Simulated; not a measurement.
# The self-interstitial O_i (6-fold void) in Ga2O3 (R-3c) at charge −1, part 2 of 2

Aim: the structure, spin and electronic states of O_i (6-fold void) in Ga2O3 (R-3c) with charge −1. The model is a cell of 80 host atoms with 1 O put in.

Plane-wave PAW DFT, PBEsol; relaxation and single points of a defect supercell at fixed charge in a uniform background.

So far: The structure; Relaxation, PBEsol.

### Step 3. Levels and charges at this geometry

Level of this step: plane-wave PAW DFT, PBEsol; single point of a charged defect supercell on the structure relaxed with PBEsol; PAW set soft_1.

The relaxed structure is kept and the sampling changed to a 2×2×2 shifted mesh. This run also reports how far each state near the gap is spread, and the spin density at the nuclei.

The sampling is now a 2×2×2 shifted mesh.

qm1_M1.point/input.yaml

```yaml
crystal:
  checkpoint: "../qm1_M1.relax.run"
  host: checkpoint
total_charge: -1
basis:
  ecutwfc: 420
  xc_grid: 2
hamiltonian:
  xc: pbesol
  pseudopotentials: { kind: paw, paw: { folder: soft_1 }, xc_functional: pbe }
kpoints:
  mp_grid: { grid: [2, 2, 2], shift: [0.5, 0.5, 0.5] }
magnetization:
  spin_polarized: true
  initial_magnetization: 1
  spin_locking: { lock_magnetization: hard }
scf:
  occupations: { method: fermi_dirac, width: 0.01 }
  max_iter: 60
output:
  forces: true
  eigenvalues: true
  charged_corrections:
    epsilon: [4.48, 4.48, 4.34]
    static_epsilon: [13.08, 13.08, 18.82]
    defect_position: [0.011448, 0.008816, 0.479736]
  eigenstates: { localisation: true }
  populations: true
  efg: {}
checkpoint:
  read: "../qm1_M1.relax.run"
  write: "../qm1_M1.point.run"
  compress: false
  write_wavefunctions: false
  write_every: 100000
```

Command:

```bash
$ dft run input.yaml --threads 4 --pin off --max-ram 15073MiB --backend cpu --events-out ev --progress --plain --runs-dir out
```

Numbers of over 12 decimals in the logs are rounded to 6 here.

The program printed:

```text
[...]
crystal.checkpoint: the structure is that of <dir>, a `relax` run, at its step 21: its result, under pbesol at a charge of -1 e; 81 atoms read, 0 with a starting moment; crystal.structure_sha256 for this input is
[...]
Crystal: 81 atoms, lattice volume = 776.784 Å³
Basis set: ecut = 420 eV, 15215 PW (Γ), exchange–correlation on 144×144×144 points (8 copies of the dense FFT grid, shifted against one another)
Bands: 437, of which v1, the nominal top of the filled ones, is band 356 counted from 1 (355 counted from 0)
Symmetry: 1 space group operations
[...]
k-points: 4 of 8 (time reversal used)
[...]
Starting moments: Σ|m| = 1 μB on 81 of 81 sites; this step starts from the density that it was given
[...]
SCF iter   7: F=-147277.970715 eV  HF=-147277.970715 eV  |F-HF|=1.11e-8  |Δ(HF+E_count)|=   1.27e-8  Δρ=1.21e-6 (↑1.20e-6 ↓1.21e-6)  dr2=4.38e-8  dr2_m=1.63e-10  M=1.000 μB ∫|m|=1.147 μB  ethr=1.41e-11  ⟨swp⟩=5.9  Hψ=11040  notcnv=0
SCF 1 converged in 7 iterations: F = -147277.970715 eV  dr2 = 4.38e-8
[...]
SCF converged after 7 iterations
Stability checked in part: among states of this total moment the steps that led to this state did not find it unstable. No probe was made; neither looks for a lower state of another moment (fixed_total_moment; see scf.lower_state_search)
Magnetization: 1.0000 μB (356.0000 up, 355.0000 down)
Absolute magnetization: 1.1465 μB (∫|ρ↑−ρ↓|, with the PAW one-centre terms)
[...]
Per-site moments (μB) at R_I (Å): [(-4.829434003959676e-5, 0.795238), (-5.785353203448929e-6, 0.792883), (-0.00148734, 0.783489), [... 78 left out ...]
Free energy (F): -147277.970715 eV
[...]
Internal energy: -147277.970715 eV  (E = F + TS)
E sigma→0 (E₀):  -147277.970715 eV
Fermi energy:    11.034404 (↑ 11.343637, ↓ 10.665071) eV
[...]
--- Forces (eV/Å), atoms counted from 1 ---
  atom   1  Ga     0.00321819     0.00125714    -0.00482865
  atom   2  Ga     0.00351582    -0.00173038     0.00560025
  [... 1 atom left out ...]
  atom   4  Ga     0.00199157    -0.00165521    -0.00424743
  [... 1 atom left out ...]
  atom   6  O      0.02417588     0.00339291    -0.03020675
  [... 6 atoms left out ...]
  atom  13  Ga    -0.00067836     0.00265062     0.01129266
  [... 14 atoms left out ...]
  atom  28  O      0.00376826    -0.03172032     0.00472859
  [... 8 atoms left out ...]
  atom  37  O     -0.01162434    -0.03248293     0.00397759
  [... 11 atoms left out ...]
  atom  49  O     -0.00589168    -0.01219215     0.00210136
  [... 5 atoms left out ...]
  atom  55  O     -0.01579859     0.02052999    -0.02161416
  [... 5 atoms left out ...]
  atom  61  Ga    -0.00456052     0.01059441    -0.00686967
  [... 18 atoms left out ...]
  atom  80  O     -0.02718250     0.00196729     0.00408111
  atom  81  O     -0.00615500    -0.01012611    -0.00362450
  max |Σ_I F_I| component: 1.79e-6 eV/Å
--- PAW observables at the nuclei: V_zz in 10²¹ V/m², potentials from the cell's mean, atoms counted from 1 ---
  [... 6 lines on atoms farther from the defect left out ...]
  atom   4  Ga V_zz =    -6.552782   η = 0.8894   by run symmetry: allowed
            electrostatic potential = -4134.772700 V   contact ρ = 191121.874452 e/Å³   contact ρ_s (e/Å³): all electrons -0.318569, valence -0.313994
  [... 2 lines on atoms farther from the defect left out ...]
  atom   6  O  V_zz =    -4.052798   η = 0.4679   by run symmetry: allowed
[...]
atom  13  Ga V_zz =    +5.263418   η = 0.5500   by run symmetry: allowed
[...]
atom  28  O  V_zz =    -5.049433   η = 0.7266   by run symmetry: allowed
[...]
atom  37  O  V_zz =    -5.009563   η = 0.6093   by run symmetry: allowed
[...]
atom  49  O  V_zz =    +7.813792   η = 0.8786   by run symmetry: allowed
[...]
atom  55  O  V_zz =    -7.831200   η = 0.5379   by run symmetry: allowed
[...]
atom  61  Ga V_zz =    +1.027905   η = 0.9543   by run symmetry: allowed
[...]
atom  80  O  V_zz =    -5.281653   η = 0.6306   by run symmetry: allowed
[...]
atom  81  O  V_zz =    +7.818033   η = 0.8785   by run symmetry: allowed
[...]
F Makov-Payne    = n/a  (the rows are of the electrons' constant alone; dft place-levels tells what screens the charge)
[...]
--- Band table (eV; the first three rows and the last of 8) ---
[...]
[... further k-points left out ...]
--- Löwdin populations: 81 sites ---
  site symbol       q [e]    m [muB]
     0     Ga     11.9874    -0.0002
     1     Ga     11.9893    -0.0001
  [... 1 atom left out ...]
     3     Ga     11.9967    -0.0080
  [... 1 atom left out ...]
     5      O      6.6287     0.0483
  [... 6 atoms left out ...]
    12     Ga     11.9874    -0.0004
  [... 14 atoms left out ...]
    27      O      6.6503    -0.0008
  [... 8 atoms left out ...]
    36      O      6.6478     0.0008
  [... 11 atoms left out ...]
    48      O      6.5177     0.4590
  [... 5 atoms left out ...]
    54      O      6.6506     0.0107
  [... 5 atoms left out ...]
    60     Ga     11.9885    -0.0144
  [... 18 atoms left out ...]
    79      O      6.6458    -0.0017
    80      O      6.5178     0.4587
  spilling = 0.002526 (of n_electrons = 711.000000)
```

Elapsed: 5.2 min, on 4 threads of Arm Neoverse V2, shared host; peak memory 6.4 GiB; 19 min of CPU time.

Under PBEsol at a 2×2×2 shifted mesh the largest force component on this structure is 0.03 eV/Å.

From eigenstates.tsv, first k-point; energies on the run's zero. The participation number counts the atoms that a state is spread over, of 81; bands count from 0.

| spin | band | energy (eV) | occupation | participation | largest share on | share |
| --- | --- | --- | --- | --- | --- | --- |
| down | 349 | 8.904 | 1.00 | 36.0 | O57 | 0.06 |
| down | 350 | 8.962 | 1.00 | 40.7 | O49 | 0.04 |
| down | 351 | 8.987 | 1.00 | 32.4 | O81 | 0.07 |
| down | 352 | 9.053 | 1.00 | 30.8 | O6 | 0.08 |
| down | 353 | 9.612 | 1.00 | 6.8 | O49 | 0.23 |
| down | 354 | 9.653 | 1.00 | 7.7 | O81 | 0.21 |
| down | 355 | 11.642 | 0.00 | 3.5 | O49 | 0.37 |
| down | 356 | 12.284 | 0.00 | 79.3 | O49 | 0.02 |
| down | 357 | 14.110 | 0.00 | 80.3 | Ga3 | 0.01 |
| down | 358 | 15.113 | 0.00 | 58.8 | Ga61 | 0.05 |
| down | 359 | 15.175 | 0.00 | 59.0 | Ga1 | 0.04 |
| up | 350 | 8.913 | 1.00 | 42.9 | O29 | 0.04 |
| up | 351 | 8.931 | 1.00 | 40.1 | O50 | 0.06 |
| up | 352 | 8.997 | 1.00 | 38.7 | O6 | 0.05 |
| up | 353 | 9.423 | 1.00 | 7.4 | O49 | 0.20 |
| up | 354 | 9.486 | 1.00 | 8.5 | O55 | 0.17 |
| up | 355 | 10.410 | 1.00 | 3.7 | O49 | 0.36 |
| up | 356 | 12.258 | 0.00 | 80.0 | Ga1 | 0.01 |
| up | 357 | 14.088 | 0.00 | 80.2 | Ga3 | 0.02 |
| up | 358 | 15.081 | 0.00 | 51.8 | Ga61 | 0.06 |
| up | 359 | 15.166 | 0.00 | 59.7 | Ga1 | 0.04 |
| up | 360 | 15.195 | 0.00 | 70.6 | Ga54 | 0.03 |

Under PBEsol at the first k-point of a 2×2×2 shifted mesh, the highest filled state is spin up, spread over 4 of 81 atoms, and the lowest empty one, 1.23 eV above it, is spin down, spread over 4 of 81 atoms.

Löwdin populations of the atoms near the centre, and their excess over far atoms of the same element, which can also hold differences between inequivalent host sites (the log counts sites from 0):

| atom | distance from the centre (Å) | electrons | excess |
| --- | --- | --- | --- |
| O81 | 1.04 | 6.518 | -0.132 |
| Ga61 | 1.89 | 11.989 | 0.000 |
| Ga13 | 1.91 | 11.987 | -0.001 |
| O28 | 2.14 | 6.650 | 0.000 |
| O6 | 2.17 | 6.629 | -0.021 |
| O37 | 2.20 | 6.648 | -0.002 |
| O80 | 2.23 | 6.646 | -0.004 |
| O55 | 2.29 | 6.651 | 0.001 |

The largest moments in the atoms' spheres: O49 0.41, O81 0.40, O6 0.05, O45 0.05, O55 0.01, O46 0.01 μB.

Contact couplings A = (2/3) μ0 ge μB gN μN ρs / (2S h), for each element's most abundant magnetic isotope:

| atom | isotope | distance from the centre (Å) | contact spin density (e/Å³) | A (MHz) |
| --- | --- | --- | --- | --- |
| Ga61 | 69Ga | 1.89 | -0.557 | -88.8 |
| Ga42 | 69Ga | 2.78 | -0.557 | -88.8 |
| Ga3 | 69Ga | 3.76 | -0.319 | -50.8 |
| Ga4 | 69Ga | 2.70 | -0.319 | -50.8 |
| Ga21 | 69Ga | 3.87 | 0.249 | 39.7 |
| Ga52 | 69Ga | 5.08 | 0.249 | 39.7 |
| O81 | 17O | 1.04 | 0.381 | -34.2 |
| O49 | 17O | 2.77 | 0.381 | -34.2 |
| Ga13 | 69Ga | 1.91 | -0.145 | -23.1 |
| Ga44 | 69Ga | 4.96 | -0.144 | -23.0 |

From the caveats of place-levels on the PBEsol run of this state at a 2×2×2 shifted mesh, each cut to its opening words:

- charge −1 (1 μB): its alignment with the host at atomic sites is doubtful: the mean over the far sites moves by -0.0618 eV from their farther parts to their nearer, more than [...]
- charge −1 (1 μB): the far atoms show a dipole or second moment of the defect's charge, for which the correction takes or leaves out 0.09 eV: further moments aren't read, and the [...]
- charge −1 (1 μB): its displacements don't fall off away from the defect: farther atoms stand 0.03 Å off the host's places

### Step 4. What came out

```
charge                                                                 : −1
total moment                                                           : 1.00 μB, locked in the input
energy gained in the first finished relaxation of this state as set up : 5.18 eV, from the start as set up
largest displacement from the places given at the start                : 1.04 Å
neighbours of O81                                                      : Ga 1.94, Ga 1.96, O 1.98, Ga 2.08, O 2.25, O 2.41, Ga 2.46 Å
highest filled state at the first k-point                              : spin up, spread over 4 of 81 atoms
lowest empty state at the first k-point                                : 1.23 eV above it, spin down, spread over 4 of 81 atoms
largest moment in an atom's sphere                                     : 0.41 μB on O49; 1 other comes within a tenth of that
largest contact hyperfine coupling                                     : -89 MHz (69Ga, Ga61)
```

At charge −1 the cell relaxes by 5.18 eV from its start (a figure that depends in part on that start) in its first finished relaxation; after the last one (PBEsol) atoms stand up to 1.04 Å from the places given at the start; at the first k-point the highest filled state is spread over 4 of 81 atoms and the lowest empty one lies 1.23 eV above it. place-levels (PBEsol) holds charge −1 at 1 μB, and puts (0/−1) at 2.89 eV (no change of the lowest state) and (−1/−2) at 1.90 eV (no change of the lowest state) above the valence top, with a gap of 2.70 eV. The energy fell by 5.180 eV from the randomly displaced start; against the sites as typed, O81 ends farthest off, by 1.04 Å, once the mean shift is taken out. O81 ends 1.04 Å from where it was put, so the defect's name tells the start alone. Against a neutral run at the same places, place-levels reads the difference in charge as narrow (1.41 Å where it is widest against the cell, wide from 1.43 Å); the carrier so read can be that of either run. Keep in mind: PBEsol makes the gap too small and tends to spread out bound carriers.

[Logs are printed without paths, hosts, clocks, repeated set-up lines and the standing remarks that a program may print on its own settings, such as how far it seeks lower states.]

[Hosts, paths, dates, database ids (printed as entryN), source tags and the programs' standing remarks are cut or masked in the printed files.]

[A defect's name tells the site on which it was built; relaxed atoms can leave that site.]

[For some hosts the program warned that the k-mesh of the response run may be too coarse for force constants and the static dielectric constant; such warnings are not shown here.]
